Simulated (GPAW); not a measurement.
**How the form of the self-energy moves the gap of GeS (Pnma)**

How much does the gap of GeS (Pnma) depend on the approximation to the self-energy?

Calculated with GPAW 26.7.0; PBE and many-body steps on it, plane waves.

**Experimental background.**

- Gap 1.78 eV: optical gap: neutral exciton X, direct transition at Gamma, polarized along armchair; exciton binding not added; photoluminescence and reflectance contrast; 5 K; bulk crystal (“Anisotropic Optical and Vibrational Properties of GeS”, 2021, pmc:8624986).

- Gap 1.778 eV: optical gap: free neutral exciton (X) energy extrapolated to 0 K, armchair polarized, from PL; temperature-dependent photoluminescence, O'Donnell fit; 0 K; bulk crystal (about 50 nm thick flake encapsulated in h-BN) (“Optical properties of orthorhombic germanium sulfide: Unveiling the Anisotropic Nature of Wannier Exciton”, 2023, arxiv:2305.00174).

Most raw output is cut from this account.

## 1. Starting point

Symmetry: Pnma, No. 62, orthorhombic system. The conventional cell has a = 10.481 Å, b = 3.646 Å, c = 4.299 Å, α = 90.00°, β = 90.00°, γ = 90.00°. Ge has 3 S at 2.44 to 2.45 Å nearest. S has 3 Ge at 2.44 to 2.45 Å nearest. Farther neighbours and most contacts between anions are not listed.

Coordinates:

```xyz
8
Lattice="10.4810 0.0000 0.0000 0.0000 3.6460 0.0000 0.0000 0.0000 4.2990" Properties=species:S:1:pos:R:3 pbc="T T T"
Ge    1.2797    0.9115    0.5490
Ge    3.9608    2.7345    2.6985
Ge    6.5202    0.9115    1.6005
Ge    9.2013    2.7345    3.7500
S     8.9036    0.9115    2.1594
S     6.8179    2.7345    0.0099
S     3.6631    0.9115    4.2891
S     1.5774    2.7345    2.1396
```

The cell and positions come from the Crystallography Open Database and are kept as given unless a step says otherwise.

## 2. Empty states on the mesh, 2×4×4 mesh, 141 bands

This step: GPAW 26.7.0; DFT, PBE, plane waves, PAW.

The sums over transitions need many empty states on a uniform mesh; this step solves for them.

run.py

```python
import json
import numpy as np
from gpaw.mpi import world
from gpaw import GPAW

calc = GPAW('gs.gpw').fixed_density(kpts={'size': (2, 4, 4), 'gamma': True},
    nbands=164,
    convergence={'bands': 141},
    txt='nscf.txt')
calc.write('full.gpw', mode='all')
res = {}
kpts = calc.get_ibz_k_points()
res['kpts'] = kpts
res['eigenvalues'] = [calc.get_eigenvalues(kpt=k) for k in range(len(kpts))]
res['n_electrons'] = calc.get_number_of_electrons()

if world.rank == 0:
    with open('result.json', 'w') as f:
        json.dump(res, f, default=lambda x: x.tolist())
```

Launch:

```
> mpirun -n 4 gpaw python run.py
```

It took 97 s on 4 MPI ranks of Arm Neoverse V1, shared host; peak memory 1.1 GiB.

This step gave:

```yaml
gap: 1.112 eV
k_of_the_valence_top: 0, 0, 0
k_of_the_conduction_bottom: 0, 0, 0
least_direct_gap: 1.112 eV
k_points_computed: 20
lowest_point_of_the_top_converged_band_above_the_valence_top: 38.17 eV
```

On this mesh the gap is 1.112 eV.

## 3. G0W0, Godby-Needs plasmon pole

Now the one-shot GW correction: screening in the RPA, then the self-energy of the levels asked for.

This step: G0W0 with a vertex from the rALDA kernel on PBE, plane waves, PAW.

run.py

```python
import json
import numpy as np
from gpaw.mpi import world
from gpaw.response.g0w0 import G0W0

gw = G0W0('full.gpw',
    filename='gw',
    kpts=[0],
    bands=(18, 22),
    ecut=50,
    nbands=131,
    integrate_gamma='WS',
    ppa=True,
    xc='rALDA',
    fxc_mode=None,
    fxc_modes=['GWP', 'GWS', 'GWG'],
    do_GW_too=True)
gw.calculate()
res = {mode: {k: v for k, v in r.items() if k != 'sigma_eskwn'}
       for mode, r in gw.all_results.items()}

if world.rank == 0:
    with open('result.json', 'w') as f:
        json.dump(res, f, default=lambda x: x.tolist())
```

Launch:

```
> mpirun -n 4 gpaw python run.py
```

The job ended after 9.4 min (4 MPI ranks; peak memory 5.4 GiB; 37 min of CPU time).

Numbers from this step:

- gap with the vertex in the polarisability: 1.344 eV
- gap with the vertex in the self-energy: 1.509 eV
- gap with the vertex in both: 1.457 eV
- G0W0 gap on the points computed: 1.402 eV
- least direct G0W0 gap on the computed points: 1.402 eV
- Z at the valence top: 0.7776
- Z at the conduction bottom: 0.7961
- starting gap on the mesh: 1.112 eV
- k of the valence top: 0, 0, 0
- k of the conduction bottom: 0, 0, 0

The gap on the mesh goes from 1.11 eV to 1.40 eV, a correction of +0.29 eV.

## 4. G0W0 with rALDA vertex

run.py, as its differences from that of step 3:

```diff
@@ -9,4 +9,4 @@
     bands=(18, 22),
-    ecut=50,
-    nbands=131,
+    ecut=30,
+    nbands=61,
     integrate_gamma='WS',
@@ -14,5 +14,3 @@
     xc='rALDA',
-    fxc_mode=None,
-    fxc_modes=['GWP', 'GWS', 'GWG'],
-    do_GW_too=True)
+    fxc_mode='GWG')
 gw.calculate()
```

Launch:

```
> mpirun -n 4 gpaw python run.py
```

It took 2.5 min on 4 MPI ranks; peak memory 2.7 GiB.

Numbers from this step:

- quasiparticle gap on the points computed: 1.426 eV
- least direct quasiparticle gap on the computed points: 1.426 eV
- Z at the valence top: 0.7918
- Z at the conduction bottom: 0.8096
- starting gap on the mesh: 1.112 eV
- k of the valence top: 0, 0, 0
- k of the conduction bottom: 0, 0, 0

Against G0W0 in GPAW (2×4×4 mesh, 131 bands, screening to 50 eV, Godby-Needs plasmon pole), the gap moves by +0.024 eV.

## 5. Side by side

Times are wall times on 4 MPI ranks of Arm Neoverse V1, shared host, good to a factor of about two.

```
                           run   mesh  bands  screening cutoff (eV)  DFT gap (eV)  gap on the mesh (eV)  direct (eV)     time
G0W0, Godby-Needs plasmon pole  2×4×4    131                     50         1.112                 1.402        1.402  9.4 min
        G0W0 with rALDA vertex  2×4×4     61                     30         1.112                 1.426        1.426  2.5 min
```

## 6. What came out

| Property | Result |
| --- | --- |
| G0W0, Godby-Needs plasmon pole | 1.402 eV |
| G0W0 with rALDA vertex | 1.426 eV |
| known limits | not at the basis limit; no spin-orbit coupling; coarse k mesh |

What this shows: G0W0 with rALDA vertex: +0.024 eV against G0W0, Godby-Needs plasmon pole, at other bands or cutoff, so not like for like. With the rALDA kernel as a vertex the gap is 1.34 eV (in the polarisability), 1.51 eV (in the self-energy) and 1.46 eV (in both), against 1.40 eV without. Against experiment, by G0W0, Godby-Needs plasmon pole: the direct gap of 1.40 eV lies −0.38 eV from the measured 1.78 eV (exciton, 5 K, 2021); the direct gap of 1.40 eV lies −0.38 eV from the measured 1.778 eV (exciton, 0 K, encapsulated, 2023). An exciton line or allowed optical edge lies below the quasiparticle gap by the binding energy; a forbidden edge can push the onset above it. These are gaps on the mesh, at modest bands and cutoff. The calculation has static nuclei and no excitons; a measured gap holds zero-point and thermal motion, which mostly lowers it. Bands and cutoff are finite, so the gap is not at the basis limit. The miss can reach some tenths of an eV and take either sign; the mesh is an error of its own. These stock PAW sets were not made for GW; the filled d or f shell of Ge lies in the frozen core, which bears on start and correction. In the G0W0 runs levels were corrected at 1 k point alone, so a gap called «on the mesh» is the least over those, and an edge elsewhere would be missed. The 2×4×4 mesh is coarse for this cell, which bears on the long-range parts of exchange and screening. Mesh or cutoff lie under what a gap needs, so these runs test behaviour and cost; their gaps are not to be quoted. The many-body steps are scalar-relativistic: spin-orbit coupling is not in them.

[Paths, hosts, dates, memory and timing lines, banners, echoed tables and standing remarks are left out of the program output.]

[Logs are printed without paths, hosts, clocks, repeated set-up lines and the standing remarks that a program may print on its own settings, such as how far it seeks lower states.]

[Runs of the session that timed out or met a known fault of the program may be left out.]

[Hosts, paths, dates, database ids (printed as entryN), source tags and the programs' standing remarks are cut or masked in the printed files.]
